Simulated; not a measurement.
# Optical response of a layer of InSbSe3 (model structure)

A sheet has no bulk dielectric constant, so the results for InSbSe3 (model structure) are given per area. The structure is a model built here, which may or may not match a known phase.

Calculated with an electronic-structure code; DFT, PBE, plane-wave PAW, default files, scalar-relativistic, independent-particle optical response without local fields.

This is a report of a sequence of runs, with most program output left out.

### Step 1. The structure

The cell holds 5 atoms: 1 Sb, 1 In and 3 Se. Cell: a = 4.069 Å, b = 4.069 Å, c = 37.045 Å, α = 90.0°, β = 90.0°, γ = 60.0°. All Bi replaced by Sb in a single layer of InBiSe3. Vacuum lies along c. The height across the vacuum is the one that the program set for its solve, not the one typed.

### Step 2. Relaxation

Spectra hang on bond lengths, so the cell is first brought to its minimum.

This step: DFT, PBE, plane-wave PAW, default files, scalar-relativistic, relaxation.

input.yaml reads:

```yaml
crystal:
  lattice:
    - [4.06922514, 0.0, 0.0]
    - [2.03461258, 3.52405235, 0.0]
    - [0.0, 0.0, 22.70622217]
  atoms:
    - { symbol: Sb, position: [0.33333333, 0.33333333, 0.4233143] }
    - { symbol: In, position: [0.66666667, 0.66666667, 0.58913336] }
    - { symbol: Se, position: [0.0, 0.0, 0.51010379] }
    - { symbol: Se, position: [0.66666667, 0.66666667, 0.35416657] }
    - { symbol: Se, position: [0.33333333, 0.33333333, 0.64583343] }
  periodic: [true, true, false]
kpoints:
  mp_grid: { grid: [8, 8, 1] }
scf:
  occupations: { method: fermi_dirac, width: 0.05 }
hamiltonian:
  xc: pbe
  pseudopotentials: { kind: paw }
output:
  forces: true
  stress: true
relax:
  f_tol: 0.02
  max_steps: 50
  cell: {}
```

On the command line:

```console
$ dft run input.yaml --threads 4 --pin off --max-ram 8192MiB --backend cpu --events-out ev --progress --plain --runs-dir out
```

Elapsed: 28 s, on 4 threads of Intel Xeon Platinum 8175M at 2.50GHz (Skylake/Cascade Lake), shared host; peak memory 1.1 GiB.

With the open boundary the program solves in a cell lengthened to 37.0 Å along the normal; volumes below are of that cell.

Relaxation path:

| step | energy less that of the first step (eV) | largest force component (eV/Å) | volume (Å³) |
| --- | --- | --- | --- |
| 1 | 0.0000 | 0.3748 | 531.24 |
| 2 | 0.0164 | 0.4592 | 526.41 |
| 3 | -0.0224 | 0.0299 | 528.27 |
| 4 | -0.0226 | 0.0107 | 527.53 |
| 5* | -0.0225 | 0.0106 | 527.53 |

Relaxation steps marked * repeat the geometry before them on a plane-wave basis chosen anew for their cell, so energy and pressure can jump there. Relaxation step 2 was tried and not accepted.

The run keeps the 6 symmetry operations that it works with, so distortions that break them were not tested.

| cell as run | before | after | change |
| --- | --- | --- | --- |
| a (Å) | 4.069 | 4.055 | -0.3 % |
| b (Å) | 4.069 | 4.055 | -0.3 % |

The atoms that moved most (Å, along periodic axes as changes of fractional coordinates times the final cell, across vacuum about the mean position):

| atom | dx | dy | dz | length |
| --- | --- | --- | --- | --- |
| Se3 | 0.000 | 0.000 | -0.062 | 0.062 |
| Se4 | 0.000 | 0.000 | 0.045 | 0.045 |
| Se5 | 0.000 | 0.000 | 0.019 | 0.019 |
| In2 | 0.000 | 0.000 | -0.018 | 0.018 |
| Sb1 | 0.000 | 0.000 | 0.016 | 0.016 |

The relaxed structure:

```cif
data_structure
_symmetry_space_group_name_H-M 'P 1'
_symmetry_Int_Tables_number 1
_cell_length_a 4.0550
_cell_length_b 4.0550
_cell_length_c 37.0453
_cell_angle_alpha 90.000
_cell_angle_beta 90.000
_cell_angle_gamma 60.000
_cell_volume 527.53
loop_
_atom_site_label
_atom_site_type_symbol
_atom_site_fract_x
_atom_site_fract_y
_atom_site_fract_z
_atom_site_occupancy
Sb1 Sb 0.33333 0.33333 0.25989 1
In2 In 0.66667 0.66667 0.36061 1
Se3 Se 0.00000 0.00000 0.31098 1
Se4 Se 0.66667 0.66667 0.21828 1
Se5 Se 0.33333 0.33333 0.39638 1
```

The relaxation ends with a largest force component of 0.011 eV/Å.

### Step 3. Ground state and bands

The self-consistent density comes first; it also tells whether there is a gap, which decides the occupations and the need for a Drude term.

This step: DFT, PBE, plane-wave PAW, default files, scalar-relativistic, ground state.

input.yaml reads:

```yaml
crystal:
  lattice:
    - [4.0550170625, -5.8e-09, 0.0]
    - [2.0275085363, 3.5117477861, 0.0]
    - [0.0, 0.0, 37.0453050456]
  atoms:
    - { symbol: Sb, position: [0.3333333333, 0.3333333333, 0.2598948098] }
    - { symbol: In, position: [0.6666666667, 0.6666666667, 0.3606115209] }
    - { symbol: Se, position: [0.0, 0.0, 0.3109838436] }
    - { symbol: Se, position: [0.6666666667, 0.6666666667, 0.2182845112] }
    - { symbol: Se, position: [0.3333333333, 0.3333333333, 0.3963757266] }
  periodic: [true, true, false]
kpoints:
  mp_grid: { grid: [8, 8, 1] }
  band_path:
    path:
      - [0.0, 0.0, 0.0]
      - [0.0, -0.5, 0.0]
      - [0.33333333, -0.33333333, 0.0]
      - [0.0, 0.0, 0.0]
    npoints: 20
scf:
  occupations: { method: fermi_dirac, width: 0.05 }
  n_extra_bands: 9
hamiltonian:
  xc: pbe
  pseudopotentials: { kind: paw }
output:
  forces: true
  stress: true
  populations: true
  write_bands: true
```

Elapsed: 20 s, on 4 threads; peak memory 1.5 GiB; 79 s of CPU time.

This step gave:

| Quantity | Value |
| --- | --- |
| free energy | -28491.4704 eV |
| Fermi energy | -5.232 eV |
| gap by band count | 0.7481 eV |
| electrons | 76 |
| symmetry operations | 6 |
| gap on the path | 0.7101 eV |
| least direct gap on the path | 1.232 eV |

There is a gap, 0.71 eV on the path, so no carriers' term is needed. The cell is left with forces up to 0.01 eV/Å after its relaxation.

The electronic bands at the labelled points (eV, zero at the Fermi level; v1 is the highest filled band, c1 the lowest empty one):

| point | v4 | v3 | v2 | v1 | c1 | c2 | c3 | c4 |
| --- | --- | --- | --- | --- | --- | --- | --- | --- |
| Γ | -1.47 | -1.00 | -1.00 | -0.91 | 0.32 | 1.61 | 1.61 | 1.61 |
| halfway | -1.93 | -1.48 | -1.14 | -0.97 | 0.98 | 1.95 | 2.29 | 2.86 |
| M | -2.38 | -1.82 | -1.37 | -1.32 | 0.58 | 1.80 | 2.56 | 3.13 |
| halfway | -2.48 | -2.34 | -1.47 | -0.88 | 1.03 | 2.20 | 2.39 | 3.48 |
| K | -2.55 | -2.26 | -1.81 | -0.58 | 0.96 | 2.27 | 3.13 | 3.46 |
| halfway | -2.36 | -1.80 | -1.27 | -0.53 | 1.17 | 1.92 | 2.34 | 3.15 |
| Γ | -1.47 | -1.00 | -1.00 | -0.91 | 0.32 | 1.61 | 1.61 | 1.61 |

### Step 4. Spectrum

With the density converged, the vertical transitions are summed over the zone.

This step: DFT, PBE, plane-wave PAW, default files, scalar-relativistic, independent-particle optical response without local fields.

input.yaml, the sections that differ from step 3:

```yaml
kpoints:
  mp_grid: { grid: [8, 8, 1] }
scf:
  occupations: { method: fixed }
output:
  optics:
    e_range: [0, 15]
    de: 0.05
    sigma: 0.05
    nscf_kmesh: { grid: [12, 12, 1] }
    bands: { spectra_wanted_up_to: 15 }
# crystal, hamiltonian: as in step 3
```

Run time: 2 min. Hardware: 4 threads; peak memory 2.2 GiB; 7.5 min of CPU time.

Read-outs, printed or worked out from the files:

* static polarisability along x: 13.19 Å
* onset (0.5 % absorbance, or the direct gap if higher): 1.232 eV
* strongest absorbance peak: 3.091 eV
* peak absorbance: 38.42 %
* least direct gap on the mesh: 1.232 eV
* bands summed: 132
* spectra valid up to: 22.09 eV
* program's estimate of the k-sum error in Im epsilon: 0.08 %
* electrons in the f-sum: 32.04

The absorbance of the free sheet, E ∥ x or y has structure finer than the step of the table below, so its rows give means over 0.5 eV, whole bins alone (the curve runs from 0 to 15 eV). Peaks (eV: height): 1.70: 20.5, 2.45: 21.4, 3.10: 38.3, 3.85: 25.4, 5.40: 17.9, 7.50: 20.7.

The absorbance of the free sheet, E ∥ x or y by photon energy; means over each step:

photon energy (eV), absorbance of the free sheet, E ∥ x or y (%) and a bar from the least value:
```
      0.5        0.0 
      1.0        0.1 
      1.5       11.7 #############
      2.0       14.2 ################
      2.5       16.4 ###################
      3.0       26.6 ##############################
      3.5       22.2 #########################
      4.0       17.9 ####################
      4.5       15.0 #################
      5.0       10.0 ###########
      5.5       12.7 ##############
      6.0       10.0 ###########
      6.5       10.2 ###########
      7.0       13.0 ###############
      7.5       16.6 ###################
      8.0       14.2 ################
      8.5       11.3 #############
      9.0        9.4 ###########
      9.5        8.5 ##########
     10.0        7.9 #########
     10.5        6.9 ########
     11.0        6.7 ########
     11.5        6.3 #######
     12.0        5.6 ######
     12.5        5.1 ######
     13.0        4.6 #####
     13.5        4.2 #####
     14.0        3.9 ####
     14.5        3.3 ####
```

The Im polarisability per area, E ∥ x or y has structure finer than the step of the table below, so its rows give means over 0.5 eV, whole bins alone (the curve runs from 0 to 15 eV). Peaks (eV: height): 1.70: 24.4, 2.45: 17.8, 3.10: 35.3, 3.85: 14.3.

The Im polarisability per area, E ∥ x or y by photon energy; means over each step:

| photon energy (eV) | Im polarisability per area, E ∥ x or y (Å) |
| --- | --- |
| 0.5 | 0 |
| 1.0 | 0.111 |
| 1.5 | 14.0 |
| 2.0 | 13.5 |
| 2.5 | 12.8 |
| 3.0 | 21.2 |
| 3.5 | 13.3 |
| 4.0 | 8.92 |
| 4.5 | 6.28 |
| 5.0 | 3.52 |
| 5.5 | 4.23 |
| 6.0 | 2.93 |
| 6.5 | 2.75 |
| 7.0 | 3.39 |
| 7.5 | 4.25 |
| 8.0 | 3.31 |
| 8.5 | 2.39 |
| 9.0 | 1.82 |
| 9.5 | 1.55 |
| 10.0 | 1.36 |
| 10.5 | 1.11 |
| 11.0 | 1.03 |
| 11.5 | 0.927 |
| 12.0 | 0.778 |
| 12.5 | 0.673 |
| 13.0 | 0.585 |
| 13.5 | 0.510 |
| 14.0 | 0.461 |
| 14.5 | 0.375 |

The Re polarisability per area, E ∥ x or y by photon energy:

photon energy (eV), Re polarisability per area, E ∥ x or y (Å) and a bar from the least value:
```
      0.0       13.2 ##################
      0.5       13.9 ##################
      1.0       17.1 #####################
      1.5       27.2 ##############################
      2.0        6.0 ############
      2.5        4.2 ##########
      3.0       18.1 ######################
      3.5       -5.5 ##
      4.0       -7.4 
      4.5       -5.0 ##
      5.0       -3.6 ###
      5.5       -4.2 ###
      6.0       -2.3 ####
      6.5       -0.9 ######
      7.0       -1.1 #####
      7.5       -1.2 #####
      8.0       -2.8 ####
      8.5       -2.5 ####
      9.0       -2.3 ####
      9.5       -1.9 #####
     10.0       -2.0 #####
     10.5       -1.7 #####
     11.0       -1.5 #####
     11.5       -1.4 #####
     12.0       -1.5 #####
     12.5       -1.2 #####
     13.0       -1.2 #####
     13.5       -1.1 #####
     14.0       -1.0 #####
     14.5       -0.9 ######
     15.0       -0.8 ######
```

### Step 5. Static response with local fields

A static field by perturbation theory: the induced potential is included, and the Born charges come with it.

This step: DFT, PBE, plane-wave PAW, default files, scalar-relativistic, static field response by perturbation theory with local fields.

Edit input.yaml of step 4 so:

```diff
@@ -19,8 +19,2 @@
   pseudopotentials: { kind: paw }
-output:
-  optics:
-    e_range: [0, 15]
-    de: 0.05
-    sigma: 0.05
-    nscf_kmesh: { grid: [12, 12, 1] }
-    bands: { spectra_wanted_up_to: 15 }
+dielectric: {}
```

Elapsed: 2.3 min, on 4 threads; peak memory 3.2 GiB.

This step gave:

- static polarisability along x: 12.38 Å

Polarisability per area with local fields (Å):

```
12.38  0.00  0.00
 0.00 12.38  0.00
 0.00  0.00  0.68
```

Diagonal elements. Born, by row:

| atom | Z*xx (e) | Z*yy (e) | Z*zz (e) |
| --- | --- | --- | --- |
| Sb1 | 6.357 | 6.357 | 0.172 |
| In2 | 4.753 | 4.753 | 0.289 |
| Se3 | -4.547 | -4.547 | -0.232 |
| Se4 | -4.221 | -4.221 | -0.087 |
| Se5 | -2.341 | -2.341 | -0.142 |

The principal values of the polarisability per area with local fields are 0.68, 12.38 and 12.38 Å.

### Step 6. What came out

```
gap on the path                                                   : 0.710 eV
least direct gap on the path                                      : 1.23 eV
static polarisability along x                                     : 13.2 Å
onset (0.5 % absorbance, or the direct gap if higher)             : 1.23 eV
strongest absorbance peak                                         : 3.09 eV
peak absorbance                                                   : 38.4 %
static polarisability along x (static response with local fields) : 12.4 Å
```

What this shows: At this level (PBE, independent particles) the InSbSe3 sheet has a static in-plane polarisability of 13.19 Å (12.38 Å with local fields) and absorbs 9.1 % of green light at normal incidence. The gap is indirect (0.71 eV), so absorption without phonons can begin only at the direct gap of 1.23 eV. In the base run the highest peak of the absorbance is 38.4 % of normally incident light, at 3.09 eV (E ∥ x, up to 15 eV). With local fields and the functional's kernel the static response is 12.4 against 13.2 for independent particles (-6 %). In the base spectrum excitons and phonon-assisted transitions are missing, and so are local fields; PBE gaps are as a rule too small, which pulls the onset down and the polarisability up. In the base run ε includes the program's bounded estimate of what the bands above those summed add. Spin-orbit coupling is left out although heavy atoms are present. In the base run the cell is 37.0 Å high, and the in-plane polarisability is (ε − 1) times that height over 4π; a run in another cell uses its own height.

[Logs are printed without paths, hosts, clocks, repeated set-up lines and the standing remarks that a program may print on its own settings, such as how far it seeks lower states.]

[Hosts, paths, dates, database ids (printed as entryN), source tags and the programs' standing remarks are cut or masked in the printed files.]
